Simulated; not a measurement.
# From the built cell to a ladder of functionals: AlH3 (Pnnm), supercell

The script relaxes the structure on one functional and then asks how far other functionals disagree on that geometry.

Main program and level: unnamed code; Kohn-Sham DFT, PBEsol, PAW, plane waves; other functionals as single points.

## (1) Starting point

The cell holds 48 atoms: 12 Al and 36 H. Cell: a = 10.761 Å, b = 7.356 Å, c = 5.775 Å, α = 90.0°, β = 90.0°, γ = 90.0°. AlH3 (Pnnm, entry of the Crystallography Open Database) (cell 5.381, 7.356, 5.775, 90, 90, 90), 2 x 1 x 1 conventional cells; positions undisplaced.

## (2) The script

The script builds the cell with ASE, so the structure can be rebuilt from this text. The 1×1×2 mesh puts more points along the shorter directions, so that along the periodic directions points times cell width come to 7.3 Å or more. Occupations are fixed because a gap is expected. No cutoff is typed, so the potentials' recommended one is used (420 eV, 500 eV under r2SCAN). Relaxations have a force tolerance of 0.05 eV/Å and at most 150 steps, at fixed cell. Other functionals then run as single points, where residual forces and pressure hint at how far their own minimum lies, scaled by the stiffness.

study.py

```python
import time
import warnings
import numpy as np
from ase.neighborlist import neighbor_list
from ase.spacegroup import crystal
import dft as az

warnings.simplefilter("ignore", az.DeckWarning)
u = crystal(['Al', 'Al', 'H', 'H', 'H', 'H'], [[0, 0, 0.5], [0.78742, 0.08486, 0], [0, 0.5, 0.5], [0.7622, 0.0777, 0.3088], [0.0936, 0.1302, 0], [0.625, 0.2775, 0]],
            spacegroup=58, setting=1, cellpar=[5.3806, 7.3555, 5.7751, 90, 90, 90])
atoms = u.repeat([2, 1, 1])
atoms.wrap()
bond_cut = {('H', 'Al'): 2.17}  # longest bond (A)
print("formula", atoms.get_chemical_formula(mode="reduce") if len(atoms) < 20 else atoms.get_chemical_formula())
print("cell (A, deg)", np.round(atoms.cell.cellpar(), 3))

def setup(atoms):
    return (
        az.Crystal.from_ase(atoms)
        .calculation()
        .functional("pbesol")
        .kpoints(1, 1, 2)
        .occupations("fixed")
    )

def relaxed(atoms):
    steps = []
    calc = setup(atoms).relax(force_tolerance=0.05, max_steps=150).forces()
    keep = lambda event: steps.append(event["data"]) if event["event"] == "relax_step" and event["data"].get("accepted", True) else None
    try:
        az.Session.from_yaml(calc.to_yaml()).plan(threads=4).execute(on_event=keep)
    except az.NonConvergedError as error:
        print("relaxation stopped at the step limit:", str(error).split(". ")[0])
    final = atoms.copy()
    if steps[-1].get("cell"):
        final.set_cell(steps[-1]["cell"]["cell_ang"])
    final.positions = steps[-1]["positions_ang"]
    print(f"{len(steps)} steps, energy change {steps[-1]['lagrangian_ev'] - steps[0]['lagrangian_ev']:+.3f} eV, largest force component {steps[-1]['allowed_force_max_ev_ang']:.3f} eV/A", flush=True)
    return final

def gap_of(report):
    e = np.concatenate(report["eigenvalues_ev"]); f = np.concatenate(report["occupations"])
    f = f / f.max()  # a half-filled level counts on both sides, so the gap is then zero
    return e[f > 0.3].max(), e[f < 0.7].min()

free = atoms.copy()
free.set_constraint()
before = setup(free).forces().band_table().stress().run(threads=4).report
start = time.time()
final = relaxed(atoms)
final.set_constraint()
print(f"relaxation took {time.time() - start:.0f} s; cell now", final.cell.cellpar().round(3))
after = setup(final).forces().band_table().stress().run(threads=4).report
print("              F (eV/atom)  largest force  gap (eV)  P (GPa)")
for name, r in (("as built", before), ("relaxed", after)):
    homo, lumo = gap_of(r)
    print(f"{name:12s} {r['free_energy_ev'] / len(atoms):12.5f} {np.linalg.norm(r['forces_ev_ang'], axis=1).max():14.3f} {max(lumo - homo, 0):9.3f} {np.trace(r['stress_gpa']) / 3:8.2f}")

def bonds(a):
    i, j, d = neighbor_list("ijd", a, bond_cut)
    pair = np.array(["-".join(sorted(p)) for p in zip(np.array(a.symbols)[i], np.array(a.symbols)[j])])
    return {str(p): (int((pair == p).sum() // 2), round(float(d[pair == p].mean()), 3), round(float(d[pair == p].std()), 3)) for p in sorted(set(pair))}

print("bonds as built (count, mean, spread):", bonds(atoms))
print("bonds relaxed:                       ", bonds(final))
print("other functionals on the relaxed geometry")
print("    functional  rms force (eV/A)  gap (eV)  P (GPa)  time (s)")
for xc, vdw in [("revpbe", "d3bj"), ("pbe", None), ("r2scan", None)]:
    start = time.time()
    try:
        r = setup(final).functional(xc, dispersion=vdw or 'none').forces().band_table().stress().run(threads=4).report
    except az.DftError as error:
        print(xc, 'failed:', str(error)[:110])
        continue
    homo, lumo = gap_of(r)
    print(f"{xc + ('+' + vdw if vdw else ''):>14s} {np.sqrt(np.mean(np.square(r['forces_ev_ang']))):17.3f} {max(lumo - homo, 0):9.3f} {np.trace(r['stress_gpa']) / 3:8.2f} {time.time() - start:9.1f}", flush=True)
```

Launch:

```
$ python study.py
```

Log:

```text
formula H36Al12
cell (A, deg) [10.761  7.356  5.775 90.    90.    90.   ]
5 steps, energy change -1.771 eV, largest force component 0.002 eV/A
relaxation took 5 s; cell now [10.761  7.356  5.775 90.    90.    90.   ]
              F (eV/atom)  largest force  gap (eV)  P (GPa)
as built       -142.81064          0.789     3.059    -0.49
relaxed        -142.84754          0.003     3.417     0.27
bonds as built (count, mean, spread): {'Al-H': (72, 1.737, 0.053)}
bonds relaxed:                        {'Al-H': (72, 1.724, 0.02)}
other functionals on the relaxed geometry
    functional  rms force (eV/A)  gap (eV)  P (GPa)  time (s)
   revpbe+d3bj             0.026     3.718    -1.40       1.2
           pbe             0.024     3.599     0.99       1.2
        r2scan             0.067     4.210    -0.97       5.9
```

The job ended after 17 s (4 threads of Arm Neoverse V1, shared host; peak memory 1.5 GiB).

## (3) Analysis

The atoms that moved most (Å):

| atom | dx | dy | dz | length |
| --- | --- | --- | --- | --- |
| H47 | -0.325 | 0.208 | 0.000 | 0.386 |
| H46 | -0.325 | -0.208 | 0.000 | 0.386 |
| H48 | 0.325 | -0.208 | 0.000 | 0.386 |
| H45 | 0.325 | 0.208 | 0.000 | 0.386 |
| H22 | -0.325 | -0.208 | 0.000 | 0.386 |
| H23 | -0.325 | 0.208 | 0.000 | 0.386 |
| H24 | 0.325 | -0.208 | 0.000 | 0.386 |
| H21 | 0.325 | 0.208 | 0.000 | 0.386 |

These labels count atoms from 1, where the script counts from 0.

## (4) What came out

| Item | Value |
| --- | --- |
| energy gained by relaxing | 36.9 meV/atom |
| largest force | 0.79 → 0.0028 eV/Å |
| gap on the mesh | 3.06 → 3.42 eV |
| pressure | -0.49 → 0.27 GPa |
| residual force on the relaxed geometry | 0.024 eV/Å (PBE) to 0.067 eV/Å (r2SCAN) |
| gap under the other functionals | 3.60 eV (PBE) to 4.21 eV (r2SCAN) |
| pressure under the other functionals | -1.4 GPa (revpbe+D3(BJ)) to 1.0 GPa (PBE), against 0.3 GPa for the relaxing one |

In words: Relaxing lowers the energy by 36.9 meV/atom over 5 accepted steps, the start counted. Mean bond lengths within the typed cutoffs (spread in brackets): Al-H 1.737 (0.053) → 1.724 (0.020) Å. Relaxing widens the gap by 0.36 eV. On that geometry r2SCAN leaves the largest residual forces, 0.067 eV/Å r.m.s. against 0.0013 for the functional that relaxed it. The other functionals move the gap by up to 0.79 eV, against 0.36 eV for the relaxation. Unless the band edges fold onto the sampled k-points, the gap at this level is narrower than the printed one, by up to an eV in wide bands, and a small gap may close. Local and semilocal functionals put gaps too low. The library's default PAW files were made with PBE and serve all functionals here, which enters the differences, as does r2SCAN's higher cutoff. The k-sampling is coarse for a crystal this narrow and wasn't tested: pressures can be off by a GPa or more, gaps can be off by tenths of an eV or more and small forces by their own size; differences on the same mesh are the more reliable part, a hybrid's apart.

[Logs are printed without paths, hosts, clocks, repeated set-up lines and the standing remarks that a program may print on its own settings, such as how far it seeks lower states.]

[Hosts, paths, dates, database ids (printed as entryN), source tags and the programs' standing remarks are cut or masked in the printed files.]

[Scripts of this kind were picked in part by their result: those with far moves, changed bonds, near-zero gaps or large misses at database cells are mostly left out.]
